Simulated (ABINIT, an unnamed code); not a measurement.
# TlBr (Fm-3m): third-order response

Wanted: vibrational spectra of TlBr (Fm-3m) from linear and non-linear response.

Program: ABINIT 10.8.3. Level of theory: DFT LDA, scalar-relativistic, plane waves, HGH norm-conserving pseudopotentials. Results are calculated unless marked as measured.

## Step 1: The structure

The structure is cubic, space group Fm-3m (No. 225). The conventional cell has a = 6.419 Å, b = 6.419 Å, c = 6.419 Å, α = 90.00°, β = 90.00°, γ = 90.00°. Nearest to Tl lie 6 Br at 3.21 Å. Br has 6 Tl at 3.21 Å nearest. Farther neighbours and most contacts between anions are not listed.

Structure file:

```cif
data_structure
_symmetry_space_group_name_H-M 'Fm-3m'
_symmetry_Int_Tables_number 225
_cell_length_a 6.4192
_cell_length_b 6.4192
_cell_length_c 6.4192
_cell_angle_alpha 90.000
_cell_angle_beta 90.000
_cell_angle_gamma 90.000
_cell_volume 264.51
loop_
_atom_site_label
_atom_site_type_symbol
_atom_site_symmetry_multiplicity
_atom_site_Wyckoff_symbol
_atom_site_fract_x
_atom_site_fract_y
_atom_site_fract_z
_atom_site_occupancy
Tl1 Tl 4 a 0.00000 0.00000 0.00000 1
Br1 Br 4 b 0.00000 0.50000 0.00000 1
```

## Step 2: Relaxation

The harmonic expansion starts where the forces on the atoms vanish, and stress shifts the frequencies, so cell and atoms are relaxed with tight thresholds.

The starting cell comes from a relaxation made beforehand in the unnamed code (LDA, PseudoDojo NC).

Contents of relax.abi:

```
# relaxation
ionmov 2
optcell 2
dilatmx 1.08
ntime 40
tolmxf 1.0d-05
tolvrs 1.0d-14
prtwf 0
prtden 0
chksymtnons 0

# basis, mesh and filling
ecut 20.0
ecutsm 0.5
ixc 7
ngkpt 6 6 6
nshiftk 1
shiftk 0.0 0.0 0.0
istwfk *1
occopt 1
nband 5
nstep 100
diemac 9.0
prtebands 0
prtgsr 0

# cell and atoms
acell 8.577629656 8.577629656 8.577629656
rprim 
    -0.7071067812 0.0 0.7071067812
    0.0 0.7071067812 0.7071067812
    -0.7071067812 0.7071067812 0.0
ntypat 2
znucl 81 35
natom 2
typat 1 2
xred 
    0.0 0.0 0.0
    0.5 0.5 0.5
pp_dirpath "./pseudo"
pseudos "Tl.hgh, Br.hgh"
```

Started as:

```console
> OMP_NUM_THREADS=1 mpirun -n 2 abinit relax.abi > relax.log
```

Numbers of over 12 decimals in the logs are rounded to 6 here.

relax.abo, the main output file:

```text
[banners, grids, parts of the stress and lines that vanish by symmetry left out]
- input  file    -> relax.abi
- output file    -> relax.abo
- root for input  files -> relaxi
[...]
Symmetries : space group Fm -3 m (#225); Bravais cF (face-center cubic)
[...]
mpw =        2424          nfft =       64000          nkpt =          16
[...]
== DATASET  1 ==================================================================
[...]
cutoff_energies: {ecut:  20.0, pawecutdg:  -1.0, }
[...]
Exchange-correlation functional for the present dataset will be:
  LDA: Perdew-Wang 92 LSD fit to Ceperley-Alder data - ixc=7
[...]
ETOT  1  -15.617118119708    -1.562E+01 2.107E-02 3.957E+02
 ETOT  2  -15.685466287712    -6.835E-02 7.886E-06 4.878E+01
 ETOT  3  -15.694371978393    -8.906E-03 1.718E-04 1.557E+00
 ETOT  4  -15.694554975340    -1.830E-04 2.041E-06 7.653E-02
 ETOT  5  -15.694566189505    -1.121E-05 4.919E-07 6.672E-04
[...]
At SCF step   10       vres2   =  6.47E-15 < tolvrs=  1.00E-14 =>converged.
[...]
sigma(1 1)=  3.23819302E-05  sigma(3 2)=  0.00000000E+00
  sigma(2 2)=  3.23819302E-05  sigma(3 1)=  0.00000000E+00
  sigma(3 3)=  3.23819302E-05  sigma(2 1)=  0.00000000E+00
[...]
convergence: {deltae: -8.971E-13, res2:  6.475E-15, residm:  1.982E-17, diffor: null, }
etotal    :  -1.56945663E+01
[...]
ETOT  1  -15.694589223421    -1.569E+01 8.668E-08 1.083E-01
[...]
At SCF step    9       vres2   =  3.27E-17 < tolvrs=  1.00E-14 =>converged.
[...]
sigma(1 1)=  3.04133699E-05  sigma(3 2)=  0.00000000E+00
  sigma(2 2)=  3.04133699E-05  sigma(3 1)=  0.00000000E+00
  sigma(3 3)=  3.04133699E-05  sigma(2 1)=  0.00000000E+00
[...]
convergence: {deltae:  6.946E-13, res2:  3.268E-17, residm:  6.713E-21, diffor: null, }
etotal    :  -1.56946071E+01
[...]
ETOT  1  -15.691472538892    -1.569E+01 7.309E-02 2.157E+01
[...]
At SCF step   10       vres2   =  6.08E-17 < tolvrs=  1.00E-14 =>converged.
[...]
sigma(1 1)= -2.12594458E-06  sigma(3 2)=  0.00000000E+00
  sigma(2 2)= -2.12594458E-06  sigma(3 1)=  0.00000000E+00
  sigma(3 3)= -2.12594458E-06  sigma(2 1)=  0.00000000E+00
[...]
convergence: {deltae: -8.065E-13, res2:  6.084E-17, residm:  1.588E-19, diffor: null, }
etotal    :  -1.56948759E+01
[...]
ETOT  1  -15.694862327308    -1.569E+01 7.047E-10 9.062E-02
[...]
At SCF step    8       vres2   =  8.47E-15 < tolvrs=  1.00E-14 =>converged.
[...]
sigma(1 1)=  3.32182094E-07  sigma(3 2)=  0.00000000E+00
  sigma(2 2)=  3.32182094E-07  sigma(3 1)=  0.00000000E+00
  sigma(3 3)=  3.32182094E-07  sigma(2 1)=  0.00000000E+00
[...]
convergence: {deltae:  5.986E-13, res2:  8.466E-15, residm:  7.384E-18, diffor: null, }
etotal    :  -1.56948769E+01
[...]
ETOT  1  -15.694876711097    -1.569E+01 7.053E-10 1.655E-03
[...]
ETOT  7  -15.694876977735     4.192E-13 2.914E-18 3.621E-14
 ETOT  8  -15.694876977736    -5.365E-13 1.168E-19 1.637E-16
 At SCF step    8       vres2   =  1.64E-16 < tolvrs=  1.00E-14 =>converged.
[...]
sigma(1 1)=  2.35429100E-08  sigma(3 2)=  0.00000000E+00
  sigma(2 2)=  2.35429100E-08  sigma(3 1)=  0.00000000E+00
  sigma(3 3)=  2.35429100E-08  sigma(2 1)=  0.00000000E+00
[...]
convergence: {deltae: -5.365E-13, res2:  1.637E-16, residm:  1.168E-19, diffor: null, }
etotal    :  -1.56948770E+01
[...]
At Broyd/MD step   5, gradients are converged :
[...]
sigma(1 1)=  2.35429100E-08  sigma(3 2)=  0.00000000E+00
  sigma(2 2)=  2.35429100E-08  sigma(3 1)=  0.00000000E+00
  sigma(3 3)=  2.35429100E-08  sigma(2 1)=  0.00000000E+00
[...]
- sigma(1 1)=  6.92656326E-04  sigma(3 2)=  0.00000000E+00
- sigma(2 2)=  6.92656326E-04  sigma(3 1)=  0.00000000E+00
- sigma(3 3)=  6.92656326E-04  sigma(2 1)=  0.00000000E+00
[...]
fcart     -0.0000000000E+00 -0.0000000000E+00 -0.0000000000E+00
           strten      2.3542910012E-08  2.3542910011E-08  2.3542910012E-08
================================================================================

[key lines of the parts left out:]
pressure_GPa:  -6.9266E-04
Total energy (etotal) [Ha]= -1.56948769777358E+01
```

Run time: 28 s. Hardware: 2 MPI ranks of Arm Neoverse N1, shared host.

Step by step:

```tsv
step	energy less that of the first step (eV)	largest force (eV/Å)	volume (Å³)
1	0.0000	0.0000	66.13
2	-0.0011	0.0000	65.94
3	-0.0084	0.0000	63.14
4	-0.0085	0.0000	63.31
5	-0.0085	0.0000	63.29
```

```tsv
conventional cell, symmetrised	before	after	change
a (Å)	6.419	6.326	-1.5 %
b (Å)	6.419	6.326	-1.5 %
c (Å)	6.419	6.326	-1.5 %
volume (Å³/atom)	33.06	31.65	-4.3 %
```

The relaxed structure:

```cif
data_structure
_symmetry_space_group_name_H-M 'P 1'
_symmetry_Int_Tables_number 1
_cell_length_a 4.4732
_cell_length_b 4.4732
_cell_length_c 4.4732
_cell_angle_alpha 60.000
_cell_angle_beta 60.000
_cell_angle_gamma 60.000
_cell_volume 63.29
loop_
_atom_site_label
_atom_site_type_symbol
_atom_site_fract_x
_atom_site_fract_y
_atom_site_fract_z
_atom_site_occupancy
Tl1 Tl 0.00000 0.00000 0.00000 1
Br2 Br 0.50000 0.50000 0.50000 1
```

This step gave:

```yaml
volume_per_atom: 31.65 Å³
pressure: -6.93e-4 GPa
```

The volume changes by -4.3 % from the cell with which this run began.

## Step 3: Ground state

The response is built on these wavefunctions, so the potential is converged far more tightly than an energy would need. ecutsm is kept as in the relaxation, so that the cell stays at rest.

Contents of gs.abi:

```
# ground state
tolvrs 1.0d-16
prtden 1
prtwf 1

# basis, mesh and filling
ecut 20.0
ecutsm 0.5
ixc 7
ngkpt 6 6 6
nshiftk 1
shiftk 0.0 0.0 0.0
istwfk *1
occopt 1
nband 5
nstep 100
diemac 9.0
prtebands 0
prtgsr 0

# cell and atoms
acell 8.453121846 8.453121846 8.453121846
rprim 
    -0.7071067812 0.0 0.7071067812
    0.0 0.7071067812 0.7071067812
    -0.7071067812 0.7071067812 0.0
ntypat 2
znucl 81 35
natom 2
typat 1 2
xred 
    0.0 0.0 0.0
    0.5 0.5 0.5
pp_dirpath "./pseudo"
pseudos "Tl.hgh, Br.hgh"
```

Started as:

```console
> OMP_NUM_THREADS=1 mpirun -n 2 abinit gs.abi > gs.log
```

gs.abo, the main output file:

```text
[banners, grids, parts of the stress and lines that vanish by symmetry left out]
- input  file    -> gs.abi
- output file    -> gs.abo
- root for input  files -> gsi
[...]
Symmetries : space group Fm -3 m (#225); Bravais cF (face-center cubic)
[...]
mpw =        1853          nfft =       46656          nkpt =          16
[...]
== DATASET  1 ==================================================================
[...]
cutoff_energies: {ecut:  20.0, pawecutdg:  -1.0, }
[...]
Exchange-correlation functional for the present dataset will be:
  LDA: Perdew-Wang 92 LSD fit to Ceperley-Alder data - ixc=7
[...]
ETOT  1  -15.625340826338    -1.563E+01 1.673E-02 2.749E+02
 ETOT  2  -15.687245267615    -6.190E-02 4.996E-06 3.094E+01
 ETOT  3  -15.694695283666    -7.450E-03 1.615E-04 1.077E+00
 ETOT  4  -15.694866285931    -1.710E-04 2.230E-06 5.320E-02
 ETOT  5  -15.694876878206    -1.059E-05 4.641E-07 4.769E-04
[...]
ETOT 10  -15.694876992535    -7.816E-14 1.677E-16 2.221E-15
 ETOT 11  -15.694876992535    -8.171E-14 1.798E-18 1.293E-17
 At SCF step   11       vres2   =  1.29E-17 < tolvrs=  1.00E-16 =>converged.
[...]
sigma(1 1)=  2.35790623E-08  sigma(3 2)=  0.00000000E+00
  sigma(2 2)=  2.35790623E-08  sigma(3 1)=  0.00000000E+00
  sigma(3 3)=  2.35790623E-08  sigma(2 1)=  0.00000000E+00
[...]
convergence: {deltae: -8.171E-14, res2:  1.293E-17, residm:  1.798E-18, diffor: null, }
etotal    :  -1.56948770E+01
[...]
sigma(1 1)=  2.35790623E-08  sigma(3 2)=  0.00000000E+00
  sigma(2 2)=  2.35790623E-08  sigma(3 1)=  0.00000000E+00
  sigma(3 3)=  2.35790623E-08  sigma(2 1)=  0.00000000E+00
[...]
- sigma(1 1)=  6.93719963E-04  sigma(3 2)=  0.00000000E+00
- sigma(2 2)=  6.93719963E-04  sigma(3 1)=  0.00000000E+00
- sigma(3 3)=  6.93719963E-04  sigma(2 1)=  0.00000000E+00
[...]
fcart     -0.0000000000E+00 -0.0000000000E+00 -0.0000000000E+00
           strten      2.3579062287E-08  2.3579062287E-08  2.3579062287E-08
================================================================================

[key lines of the parts left out:]
pressure_GPa:  -6.9372E-04
```

Run time: 5.3 s. Hardware: 2 MPI ranks.

This step gave:

```
pressure : -6.94e-4 GPa
```

The cell stands at -6.9e-4 GPa, close enough for phonons.

## Step 4: The gap at rest

Empty bands on the ground state's density check that the gap assumed so far is there in this cell.

Contents of gap.abi:

```
# empty bands on the ground state's density
iscf -2
getden_filepath "gso_DEN"
tolwfr 1.0d-12
nbdbuf 2
prtwf 0

# basis, mesh and filling
ecut 20.0
ecutsm 0.5
ixc 7
ngkpt 6 6 6
nshiftk 1
shiftk 0.0 0.0 0.0
istwfk *1
occopt 1
nband 9
nstep 100
diemac 9.0
prtebands 0
prtgsr 0

# cell and atoms
acell 8.453121846 8.453121846 8.453121846
rprim 
    -0.7071067812 0.0 0.7071067812
    0.0 0.7071067812 0.7071067812
    -0.7071067812 0.7071067812 0.0
ntypat 2
znucl 81 35
natom 2
typat 1 2
xred 
    0.0 0.0 0.0
    0.5 0.5 0.5
pp_dirpath "./pseudo"
pseudos "Tl.hgh, Br.hgh"
```

Started as:

```console
> OMP_NUM_THREADS=1 mpirun -n 2 abinit gap.abi > gap.log
```

gap.abo, the main output file:

```text
[banners, grids, parts of the stress and lines that vanish by symmetry left out]
- input  file    -> gap.abi
- output file    -> gap.abo
- root for input  files -> gapi
[...]
Symmetries : space group Fm -3 m (#225); Bravais cF (face-center cubic)
[...]
mpw =        1853          nfft =       46656          nkpt =          16
[...]
== DATASET  1 ==================================================================
[...]
cutoff_energies: {ecut:  20.0, pawecutdg:  -1.0, }
[...]
Exchange-correlation functional for the present dataset will be:
  LDA: Perdew-Wang 92 LSD fit to Ceperley-Alder data - ixc=7
[...]
-outvars: echo values of variables after computation
            acell      8.4531218460E+00  8.4531218460E+00  8.4531218460E+00 Bohr
================================================================================
```

Elapsed: 3.7 s, on 2 MPI ranks; 7.2 s of CPU time.

Read from the output:

| Item | Value |
| --- | --- |
| gap on the k-mesh | 1.232 eV |

In this cell the gap on the mesh is 1.2 eV, direct, so fixed occupations hold.

## Step 5: Linear response at Γ

The derivative of the wavefunctions by k comes first, since the response to a field is built on it; then the field and the displacements that symmetry doesn't supply are solved at q = 0. By the 2n+1 theorem the first-order wavefunctions also give third derivatives: Raman tensors and the non-linear susceptibility.

It reads the wavefunctions written in step 3.

Contents of dfpt_gamma.abi:

```
ndtset 3

# common to the responses
getwfk_filepath "gso_WFK"
kptopt 2
nqpt 1
qpt 0.0 0.0 0.0
asr 0
chneut 0

# d/dk
rfelfd1 2
rfdir1 1 1 1
iscf1 -3
tolwfr1 1.0d-20

# displacements, field
rfphon2 1
rfatpol2 1 2
rfdir2 1 1 1
rfelfd2 3
getddk2 1
tolvrs2 1.0d-10
prepanl2 1
prtden2 1

# third order
optdriver3 5
getden_filepath3 "gso_DEN"
get1den3 2
get1wf3 2
getddk3 1
d3e_pert1_elfd3 1
d3e_pert1_phon3 1
d3e_pert1_atpol3 1 2
d3e_pert1_dir3 1 1 1
d3e_pert2_elfd3 1
d3e_pert2_dir3 1 1 1
d3e_pert3_elfd3 1
d3e_pert3_dir3 1 1 1
usepead3 1
tolvrs3 1.0d-10

# basis, mesh and filling
ecut 20.0
ecutsm 0.5
ixc 7
ngkpt 6 6 6
nshiftk 1
shiftk 0.0 0.0 0.0
istwfk *1
occopt 1
nband 5
nstep 100
diemac 9.0
prtebands 0
prtgsr 0

# cell and atoms
acell 8.453121846 8.453121846 8.453121846
rprim 
    -0.7071067812 0.0 0.7071067812
    0.0 0.7071067812 0.7071067812
    -0.7071067812 0.7071067812 0.0
ntypat 2
znucl 81 35
natom 2
typat 1 2
xred 
    0.0 0.0 0.0
    0.5 0.5 0.5
pp_dirpath "./pseudo"
pseudos "Tl.hgh, Br.hgh"
```

Started as:

```console
> OMP_NUM_THREADS=1 mpirun -n 2 abinit dfpt_gamma.abi > dfpt_gamma.log
```

dfpt_gamma.abo, the main output file:

```text
[banners, grids, parts of the stress and lines that vanish by symmetry left out]
- input  file    -> dfpt_gamma.abi
- output file    -> dfpt_gamma.abo
- root for input  files -> dfpt_gammai
[...]
DATASET    1 : space group Fm -3 m (#225); Bravais cF (face-center cubic)
[...]
nfft =       46656          nkpt =         112
[...]
DATASET    2 : space group Fm -3 m (#225); Bravais cF (face-center cubic)
[...]
nfft =       46656          nkpt =         112
[...]
DATASET    3 : space group Fm -3 m (#225); Bravais cF (face-center cubic)
[...]
mpw =        1853          nfft =       46656          nkpt =         112
[...]
== DATASET  1 ==================================================================
[...]
cutoff_energies: {ecut:  20.0, pawecutdg:  -1.0, }
[...]
Exchange-correlation functional for the present dataset will be:
  LDA: Perdew-Wang 92 LSD fit to Ceperley-Alder data - ixc=7
[...]
- 35.00000   7.00000     10605                znucl, zion, pspdat
[...]
Perturbation : derivative vs k along direction   1
[...]
-ETOT  1  -9.557027     -9.557E+00 3.422E+02 0.000E+00
 ETOT  2  -9.563639     -6.612E-03 4.776E-03 0.000E+00
 ETOT  3  -9.563676     -3.731E-05 8.174E-03 0.000E+00
 ETOT  4  -9.563677     -5.649E-07 7.202E-07 0.000E+00
 ETOT  5  -9.563677     -9.748E-09 5.314E-07 0.000E+00
[...]
At SCF step   12   max residual=  9.94E-21 < tolwfr=  1.00E-20 =>converged.
[...]
Perturbation : derivative vs k along direction   2
[...]
-ETOT  1  -9.557028     -9.557E+00 3.422E+02 0.000E+00
[...]
At SCF step   12   max residual=  9.94E-21 < tolwfr=  1.00E-20 =>converged.
[...]
Perturbation : derivative vs k along direction   3
[...]
-ETOT  1  -9.557027     -9.557E+00 3.422E+02 0.000E+00
[...]
At SCF step   12   max residual=  9.94E-21 < tolwfr=  1.00E-20 =>converged.
[...]
1        1       3.0925191228   -0.0000000000
     1        2      -1.5462595614    0.0000000000
     1        3      -1.5462595614   -0.0000000000
     2        1      -1.5462595614    0.0000000000
     2        2       3.0925191228   -0.0000000000
     2        3       1.5462595614   -0.0000000000
     3        1      -1.5462595614   -0.0000000000
     3        2       1.5462595614   -0.0000000000
     3        3       3.0925191229   -0.0000000000
[...]
== DATASET  2 ==================================================================
[...]
cutoff_energies: {ecut:  20.0, pawecutdg:  -1.0, }
[...]
Exchange-correlation functional for the present dataset will be:
  LDA: Perdew-Wang 92 LSD fit to Ceperley-Alder data - ixc=7
[...]
Perturbation : displacement of atom   1   along direction   1
[...]
-ETOT  1   3.141392     -3.148E+01 1.136E+00 7.138E+03
[...]
At SCF step    9       vres2   =  6.81E-12 < tolvrs=  1.00E-10 =>converged.
[...]
Perturbation : displacement of atom   2   along direction   1
[...]
-ETOT  1   191.00012732293     -4.139E+02 6.607E+00 4.292E+05
[...]
At SCF step   10       vres2   =  4.31E-12 < tolvrs=  1.00E-10 =>converged.
[...]
Perturbation : homogeneous electric field along direction   1
[...]
-ETOT  1  -164.11739830410     -1.641E+02 7.757E+00 1.322E+04
[...]
At SCF step   10       vres2   =  1.09E-11 < tolvrs=  1.00E-10 =>converged.
[...]
Perturbation : homogeneous electric field along direction   2
[...]
-ETOT  1  -164.11739744209     -1.641E+02 7.757E+00 1.322E+04
[...]
At SCF step   10       vres2   =  1.23E-11 < tolvrs=  1.00E-10 =>converged.
[...]
Perturbation : homogeneous electric field along direction   3
[...]
-ETOT  1  -164.11739831106     -1.641E+02 7.757E+00 1.322E+04
[...]
ETOT  9  -170.92732403383     -3.931E-11 4.546E-11 3.470E-10
 ETOT 10  -170.92732403383     -1.364E-12 1.120E-12 9.670E-12
 At SCF step   10       vres2   =  9.67E-12 < tolvrs=  1.00E-10 =>converged.
[...]
Dielectric tensor, in cartesian coordinates,
[...]
1    4   1    4         7.0683165606        -0.0000000000
   1    4   2    4        -0.0000000000        -0.0000000000
   1    4   3    4        -0.0000000000        -0.0000000000
   2    4   1    4        -0.0000000000        -0.0000000000
   2    4   2    4         7.0683165606        -0.0000000000
   2    4   3    4         0.0000000000        -0.0000000000
   3    4   1    4        -0.0000000000        -0.0000000000
   3    4   2    4         0.0000000000        -0.0000000000
   3    4   3    4         7.0683165606        -0.0000000000
  Effective charges, in cartesian coordinates,
[...]
1    1   1    4         2.0100242667         0.0000000000
   2    1   1    4        -0.0000000000         0.0000000000
   3    1   1    4         0.0000000000         0.0000000000
   1    2   1    4        -2.0398794392         0.0000000000
   2    2   1    4         0.0000000000         0.0000000000
[...]
Effective charges, in cartesian coordinates,
[...]
2    4   1    2        -0.0000000000         0.0000000000
   3    4   1    2        -0.0000000000         0.0000000000
   1    4   2    2        -0.0000000000         0.0000000000
   2    4   2    2        -2.0398794616         0.0000000000
   3    4   2    2        -0.0000000000         0.0000000000
   1    4   3    2         0.0000000000         0.0000000000
   2    4   3    2        -0.0000000000         0.0000000000
   3    4   3    2        -2.0398794616         0.0000000000
  Phonon wavevector (reduced coordinates) :  0.00000  0.00000  0.00000
 Phonon energies in Hartree :
[...]
Phonon frequencies in cm-1    :
-  1.316867E+00  1.316867E+00  1.316867E+00  5.983134E+01  5.983134E+01
-  5.983134E+01
  Phonon at Gamma, with non-analyticity in the
[...]
Phonon energies in Hartree :
[...]
Phonon frequencies in cm-1    :
-  1.316867E+00  1.316867E+00  1.348339E+00  5.983134E+01  5.983134E+01
-  1.071544E+02
  Phonon at Gamma, with non-analyticity in the
[...]
Phonon energies in Hartree :
[...]
Phonon frequencies in cm-1    :
-  1.316867E+00  1.316867E+00  1.348339E+00  5.983134E+01  5.983134E+01
-  1.071544E+02
  Phonon at Gamma, with non-analyticity in the
[...]
Phonon energies in Hartree :
[...]
Phonon frequencies in cm-1    :
-  1.316867E+00  1.316867E+00  1.348339E+00  5.983134E+01  5.983134E+01
-  1.071544E+02
[...]
== DATASET  3 ==================================================================
[...]
cutoff_energies: {ecut:  20.0, pawecutdg:  -1.0, }
[...]
Exchange-correlation functional for the present dataset will be:
  LDA: Perdew-Wang 92 LSD fit to Ceperley-Alder data - ixc=7
[...]
1          1       -0.000000000       -0.000000000       -0.000000000
[...]
1          2       -0.000000000       -0.000000000       -0.000000000
[...]
1          3       -0.000000000       -0.000000000       -0.000000000
[...]
2          1       -0.000000000       -0.000000000       -0.000000000
[...]
2          2       -0.000000000       -0.000000000       -0.000000000
[...]
2          3       -0.000000000       -0.000000000       -0.000000000
[...]
strten2     0.0000000000E+00  0.0000000000E+00  0.0000000000E+00
           strten3     0.0000000000E+00  0.0000000000E+00  0.0000000000E+00
================================================================================
```

The job ended after 3.8 min (2 MPI ranks; 7.5 min of CPU time).

This step gave:

| Quantity | Value |
| --- | --- |
| miss of the charge sum rule | 0.02986 e |
| largest acoustic frequency at the zone centre before the sum rule | 1.32 cm⁻¹ |
| highest optical zone-centre mode (no LO-TO term) | 59.83 cm⁻¹ |
| lowest optical zone-centre mode | 59.83 cm⁻¹ |
| mean high-frequency dielectric constant | 7.068 |
| largest Born charge in size (third of the trace) | 2.040 e |

Born charge (rows field, columns displacement), before the sum rule (e), principal values of the symmetric part by kind of site:

```tsv
atom	atoms with these values	low	middle	high	mean
Tl1	1	2.01	2.01	2.01	2.01
Br2	1	-2.04	-2.04	-2.04	-2.04
```

In full for Br2:

```
-2.04  0.00  0.00
 0.00 -2.04  0.00
 0.00  0.00 -2.04
```

High-frequency dielectric tensor:

```
7.07 0.00 0.00
0.00 7.07 0.00
0.00 0.00 7.07
```

The acoustic modes at Γ come out as far as 1.3 cm⁻¹ from zero, where they should vanish, a small numerical error; the Born charges miss their sum rule by 0.030 e, which is fair.

(Part 1 of 2 ends here.)

[Host names and launcher messages were left out of these logs when they were recorded.]

[Logs are printed without paths, hosts, clocks, repeated set-up lines and the standing remarks that a program may print on its own settings, such as how far it seeks lower states.]

[Hosts, paths, dates, database ids (printed as entryN), source tags and the programs' standing remarks are cut or masked in the printed files.]
